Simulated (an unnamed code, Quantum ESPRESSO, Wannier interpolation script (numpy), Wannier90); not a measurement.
# GaIr: spin Hall conductivity from Wannier functions, part 2 of 3

Wanted: a Wannier model of GaIr with spin–orbit coupling and its spin Hall conductivity.

Quantum ESPRESSO and Wannier90; PBE, plane waves, spinors with spin–orbit coupling; Wannier interpolation.

So far. Step 2 (SCF on spinors): The run, held to time reversal, converged; its Fermi energy lies at 21.98 eV on this program's zero. Step 6 (Another try): The subspace is picked from the outer window, which must hold at least as many states as functions at every k-point. Its top has to go up.

**7. Wannier90**

Level of this step: PBE plane-wave DFT on spinors with spin-orbit coupling, PseudoDojo norm-conserving fully relativistic potentials; Wannier functions (Wannier90).

The subspace is chosen for smoothness across the zone with the frozen states kept; with no localisation steps the functions are the projections of the trial orbitals on that subspace.

w.win

```
num_wann = 26
num_bands = 54
exclude_bands = 1-18
dis_win_max = 58.57
dis_froz_max = 25.04
dis_num_iter = 100
dis_conv_tol = 1e-7
dis_mix_ratio = 0.8
num_iter = 0
conv_tol = 1e-6
conv_window = 4
num_print_cycles = 50
guiding_centres = true
spinors = true
spn_formatted = true
write_u_matrices = true
begin projections
f=0.000000,0.000000,0.000000:s;p
f=0.500000,0.500000,0.500000:s;p;d
end projections
begin unit_cell_cart
ang
 3.00400000 0.00000000 0.00000000
 0.00000000 3.00400000 0.00000000
 0.00000000 0.00000000 3.00400000
end unit_cell_cart
begin atoms_frac
Ga 0.00000000 0.00000000 0.00000000
Ir 0.50000000 0.50000000 0.50000000
end atoms_frac
mp_grid = 5 5 5
begin kpoints
 0.0000000000 0.0000000000 0.0000000000
 0.0000000000 0.0000000000 0.2000000000
 0.0000000000 0.0000000000 0.4000000000
 ... (the rest of the uniform mesh)
end kpoints
```

The run is started by

```
OMP_NUM_THREADS=1 mpirun -n 2 wannier90.x w > wannier90.out
```

What it wrote:

```text
[excerpt: banners, tables of k-points and intermediate centres left out]
                                    SYSTEM
                                    ------
                              Lattice Vectors (Ang)
                    a_1     3.004000   0.000000   0.000000
                    a_2     0.000000   3.004000   0.000000
                    a_3     0.000000   0.000000   3.004000
                   Unit Cell Volume:      27.10814  (Ang^3)
                        Reciprocal-Space Vectors (Ang^-1)
                    b_1     2.091606   0.000000   0.000000
                    b_2     0.000000   2.091606   0.000000
                    b_3     0.000000   0.000000   2.091606
 *----------------------------------------------------------------------------*
 |   Site       Fractional Coordinate          Cartesian Coordinate (Ang)     |
 +----------------------------------------------------------------------------+
 | ga   1   0.00000   0.00000   0.00000   |    0.00000   0.00000   0.00000    |
 | ir   1   0.50000   0.50000   0.50000   |    1.50200   1.50200   1.50200    |
 *----------------------------------------------------------------------------*
                                ------------
                                K-POINT GRID
                                ------------
             Grid size =  5 x  5 x  5      Total points =  125
 *---------------------------------- MAIN ------------------------------------*
 |  Number of Wannier Functions               :                26             |
 |  Number of Objective Wannier Functions     :                26             |
 |  Number of input Bloch states              :                54             |
[... cut ...]
 *------------------------------- WANNIERISE ---------------------------------*
[... further iterations ...]
 | Iter  Delta Spread     RMS Gradient      Spread (Ang^2)  |<-- CONV
 +--------------------------------------------------------------------+<-- CONV
 Initial State
      0     0.384E+02     0.0000000000       38.4478969232  <-- CONV
 Final State
  WF centre and spread    1  (  0.000000,  0.000000,  0.000000 )     1.43463062
  WF centre and spread    2  (  0.000000,  0.000000, -0.000000 )     1.43463062
  WF centre and spread    3  ( -0.000000,  0.000000, -0.000000 )     1.48585130
  WF centre and spread    4  (  0.000000, -0.000000, -0.000000 )     1.48585130
  WF centre and spread    5  ( -0.000000, -0.000000, -0.000000 )     1.48585163
  WF centre and spread    6  ( -0.000000,  0.000000, -0.000000 )     1.48585163
  WF centre and spread    7  (  0.000000, -0.000000,  0.000000 )     1.48585163
  WF centre and spread    8  (  0.000000,  0.000000, -0.000000 )     1.48585162
  WF centre and spread    9  (  1.502000,  1.502000,  1.502000 )     1.95909089
  WF centre and spread   10  (  1.502000,  1.502000,  1.502000 )     1.95909089
  WF centre and spread   11  (  1.502000,  1.502000,  1.502000 )     2.20064540
  WF centre and spread   12  (  1.502000,  1.502000,  1.502000 )     2.20064539
  WF centre and spread   13  (  1.502000,  1.502000,  1.502000 )     2.20066176
  WF centre and spread   14  (  1.502000,  1.502000,  1.502000 )     2.20066176
  WF centre and spread   15  (  1.502000,  1.502000,  1.502000 )     2.20066176
  WF centre and spread   16  (  1.502000,  1.502000,  1.502000 )     2.20066176
  WF centre and spread   17  (  1.502000,  1.502000,  1.502000 )     0.94763252
  WF centre and spread   18  (  1.502000,  1.502000,  1.502000 )     0.94763252
  WF centre and spread   19  (  1.502000,  1.502000,  1.502000 )     0.95847917
  WF centre and spread   20  (  1.502000,  1.502000,  1.502000 )     0.95847917
  WF centre and spread   21  (  1.502000,  1.502000,  1.502000 )     0.95847917
  WF centre and spread   22  (  1.502000,  1.502000,  1.502000 )     0.95847917
  WF centre and spread   23  (  1.502000,  1.502000,  1.502000 )     0.94763271
  WF centre and spread   24  (  1.502000,  1.502000,  1.502000 )     0.94763271
  WF centre and spread   25  (  1.502000,  1.502000,  1.502000 )     0.95847989
  WF centre and spread   26  (  1.502000,  1.502000,  1.502000 )     0.95847989
  Sum of centres and spreads ( 27.036000, 27.036000, 27.036000 )    38.44789692
         Spreads (Ang^2)       Omega I      =    22.778587960
        ================       Omega D      =     0.000494681
                               Omega OD     =    15.668814282
    Final Spread (Ang^2)       Omega Total  =    38.447896923
 Writing checkpoint file w.chk... done
 *---------------------------------------------------------------------------*
 |                               PLOTTING                                    |
 *---------------------------------------------------------------------------*
 All done: wannier90 exiting
```

Numbers from this step:

- gauge-invariant spread: 22.78 Å²
- diagonal spread: 4.95e-4 Å²
- off-diagonal spread: 15.67 Å²
- total spread: 38.45 Å²

**8. Check of the interpolation**

Before any sum the model is held against the path.

w.win

```
(the same file with)
geninterp = true
```

The run is started by

```
OMP_NUM_THREADS=1 postw90.x w > geninterp.out
```

What it wrote:

```text
[excerpt: banners, tables of k-points and intermediate centres left out]
                                    SYSTEM
                                    ------
                              Lattice Vectors (Ang)
                    a_1     3.004000   0.000000   0.000000
                    a_2     0.000000   3.004000   0.000000
                    a_3     0.000000   0.000000   3.004000
                   Unit Cell Volume:      27.10814  (Ang^3)
                        Reciprocal-Space Vectors (Ang^-1)
                    b_1     2.091606   0.000000   0.000000
                    b_2     0.000000   2.091606   0.000000
                    b_3     0.000000   0.000000   2.091606
 *----------------------------------------------------------------------------*
 |   Site       Fractional Coordinate          Cartesian Coordinate (Ang)     |
 +----------------------------------------------------------------------------+
 | ga   1   0.00000   0.00000   0.00000   |    0.00000   0.00000   0.00000    |
 | ir   1   0.50000   0.50000   0.50000   |    1.50200   1.50200   1.50200    |
 *----------------------------------------------------------------------------*
 *-------------------------------- POSTW90 -----------------------------------*
 |  Number of Wannier Functions               :                26             |
 |  Number of electrons per state             :                 1             |
 |  Scissor shift applied to conduction bands :             0.000             |
 |  Number of valence bands                   :       not defined             |
 |  Fermi energy (eV)                         :             0.000             |
 |  Output verbosity (1=low, 5=high)          :                 1             |
 |  Timing Level (1=low, 5=high)              :                 1             |
[... cut ...]
 |  Global interpolation k-points defined     :                 F             |
 *----------------------------------------------------------------------------*
 *----------------------------------------------------------------------------*
 *------------------------Generic Band Interpolation--------------------------*
 |  Compute Properties at given k-points      :                 T             |
 |  Calculate band gradients                  :                 F             |
 |  Write data into a single file             :                 T             |
 *----------------------------------------------------------------------------*
 *---------------------------------- K-MESH ----------------------------------*
 +----------------------------------------------------------------------------+
 |                    Distance to Nearest-Neighbour Shells                    |
 |                    ------------------------------------                    |
 |          Shell             Distance (Ang^-1)          Multiplicity         |
 |          -----             -----------------          ------------         |
 +----------------------------------------------------------------------------+
 | The b-vectors are chosen automatically                                     |
 | The following shells are used:                       1                     |
 +----------------------------------------------------------------------------+
 |                        Shell   # Nearest-Neighbours                        |
 |                        -----   --------------------                        |
 |                          1               6                                 |
 +----------------------------------------------------------------------------+
 | Completeness relation is fully satisfied [Eq. (B1), PRB 56, 12847 (1997)]  |
 +----------------------------------------------------------------------------+
 |                  b_k Vectors (Ang^-1) and Weights (Ang^2)                  |
 |                  ----------------------------------------                  |
 |            No.         b_k(x)      b_k(y)      b_k(z)        w_b           |
 |            ---        --------------------------------     --------        |
 +----------------------------------------------------------------------------+
 |                           b_k Directions (Ang^-1)                          |
 |                           -----------------------                          |
 |            No.           x           y           z                         |
 |            ---        --------------------------------                     |
 +----------------------------------------------------------------------------+
 Reading restart information from file w.chk :
 written on   at 19:45:57 ... done
 *---------------------------------------------------------------------------*
 |                      Generic Band Interpolation routines                  |
 *---------------------------------------------------------------------------*
 |                                All done.                                  |
 *---------------------------------------------------------------------------*
 *===========================================================================*
 *===========================================================================*
 All done: postw90 exiting
```

Wannier model against the run's bands. The electronic bands at the labelled points (eV, zero at the Fermi level; # counts the bands kept):

| point | #5 | #6 | #7 | #8 | #9 | #10 | #11 | #12 |
| --- | --- | --- | --- | --- | --- | --- | --- | --- |
| Γ | -1.65 | -1.65 | -1.65 | -1.65 | -0.90 | -0.90 | 3.07 | 3.07 |
| halfway | -3.02 | -3.02 | -2.58 | -2.58 | -1.29 | -1.29 | 0.56 | 0.56 |
| X | -3.94 | -3.94 | -3.44 | -3.44 | -1.30 | -1.30 | 0.44 | 0.44 |
| halfway | -3.65 | -3.65 | -3.10 | -3.10 | -1.97 | -1.97 | 0.35 | 0.35 |
| M | -3.20 | -3.20 | -2.82 | -2.82 | -2.49 | -2.49 | -0.11 | -0.11 |
| halfway | -3.82 | -3.82 | -2.66 | -2.66 | -2.00 | -2.00 | 1.67 | 1.67 |
| Γ | -1.65 | -1.65 | -1.65 | -1.65 | -0.90 | -0.90 | 3.07 | 3.07 |
| halfway | -3.87 | -3.87 | -2.98 | -2.98 | -2.80 | -2.80 | 3.17 | 3.17 |
| R | -1.58 | -1.58 | -0.04 | -0.04 | -0.04 | -0.04 | 1.99 | 1.99 |
| halfway | -3.52 | -3.52 | -2.52 | -2.52 | -0.79 | -0.79 | 0.66 | 0.66 |
| X | -3.94 | -3.94 | -3.44 | -3.44 | -1.30 | -1.30 | 0.44 | 0.44 |

The same for DFT:

| point | #5 | #6 | #7 | #8 | #9 | #10 | #11 | #12 |
| --- | --- | --- | --- | --- | --- | --- | --- | --- |
| Γ | -1.65 | -1.65 | -1.65 | -1.65 | -0.90 | -0.90 | 3.07 | 3.07 |
| X | -3.94 | -3.94 | -3.43 | -3.43 | -1.30 | -1.30 | 0.39 | 0.39 |
| M | -3.17 | -3.17 | -2.81 | -2.81 | -2.49 | -2.49 | -0.12 | -0.12 |
| Γ | -1.65 | -1.65 | -1.65 | -1.65 | -0.90 | -0.90 | 3.07 | 3.07 |
| R | -1.62 | -1.62 | -0.04 | -0.04 | -0.04 | -0.04 | 2.16 | 2.16 |
| X | -3.94 | -3.94 | -3.43 | -3.43 | -1.30 | -1.30 | 0.39 | 0.39 |

Read from the output:

```
miss along the path near the Fermi energy, r.m.s.  : 0.0247 eV
miss along the path near the Fermi energy, largest : 0.0825 eV
```

(Continued in part 3 of 3.)

[Logs and program files are shortened in this print: banners, set-up blocks, solver, clock and traceback lines can be left out without a mark of their own.]

[Logs are printed without paths, hosts, clocks, repeated set-up lines and the standing remarks that a program may print on its own settings, such as how far it seeks lower states.]

[Hosts, paths, dates, database ids (printed as entryN), source tags and the programs' standing remarks are cut or masked in the printed files.]

[Where a cell is said to come from a database of computed structures, the database is the Materials Project.]

[Lattice constants of own cells that a recipe calls measured were typed without a cited source.]

[This study's Quantum ESPRESSO runs used version 7.5.]
